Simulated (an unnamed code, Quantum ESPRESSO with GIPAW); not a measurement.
# CaClF (Rorisite): recovering the 43Ca shift from two magnetic fields

The line of one Ca site of CaClF (Rorisite) (atom 1; CaF4Cl5; site symmetry 4mm) is simulated from calculated parameters (GIPAW shift with PBEsol, against aqueous Ca2+; field gradient by the unnamed code). Under fast MAS the central transition of 43Ca (spin 7/2, |γ|/2π = 2.8689 MHz/T) has its centre of gravity at -10.64 ppm at 9.4 T and at -9.80 ppm at 14.1 T. The cell is the P4/nmm form of a database entry, atoms relaxed, static and at 0 K.

**Task.** Recover the isotropic shift and the quadrupolar product P_Q. What does that say of C_Q?

1. The centre of gravity is δ_cg = δ_iso − (3/40) F (P_Q/ν0)² × 10⁶, with F = [I(I+1) − 3/4]/[I²(2I−1)²] = 0.03401: a straight line in 1/ν0².

2. ν0 = 26.97 and 40.45 MHz, so 1/ν0² = 1.3750e-03 and 6.1112e-04 MHz⁻².

3. The slope is (-10.64 + 9.80) / (1.3750e-03 − 6.1112e-04) = -1.0996e+03 ppm MHz², and the intercept δ_iso = -9.80 − slope × 6.1112e-04 = -9.1 ppm.

4. P_Q = √(−slope / [(3/40) F × 10⁶]) = 0.66 MHz.

5. P_Q = |C_Q|√(1 + η²/3), so |C_Q| lies between 0.57 (η = 1) and 0.66 MHz (η = 0); the axis through the site fixes η = 0. The calculation has |C_Q| = 0.66 MHz, η_Q = 0.00 and δ_iso = -9.1 ppm. Reading the 9.4 T position as the shift would be off by -1.5 ppm.

Wall times in the study that this comes from, which may hold more runs than are used here (PBEsol, CaClF, 6 atoms), on shared hosts:

| program | run | k-mesh | cutoff | hardware | wall time |
| --- | --- | --- | --- | --- | --- |
| unnamed code | SCF and fields at the nuclei | 5×5×3 | 420 eV | 2 threads of Arm Neoverse V2 | 1.6 s |

Each time is that of one step. Some steps read the files of earlier runs, which need not all be listed here.

[Hosts, paths, dates, database ids (printed as entryN), source tags and the programs' standing remarks are cut or masked in the printed files.]

[This study's Quantum ESPRESSO runs used a patched development version (8.0dev).]
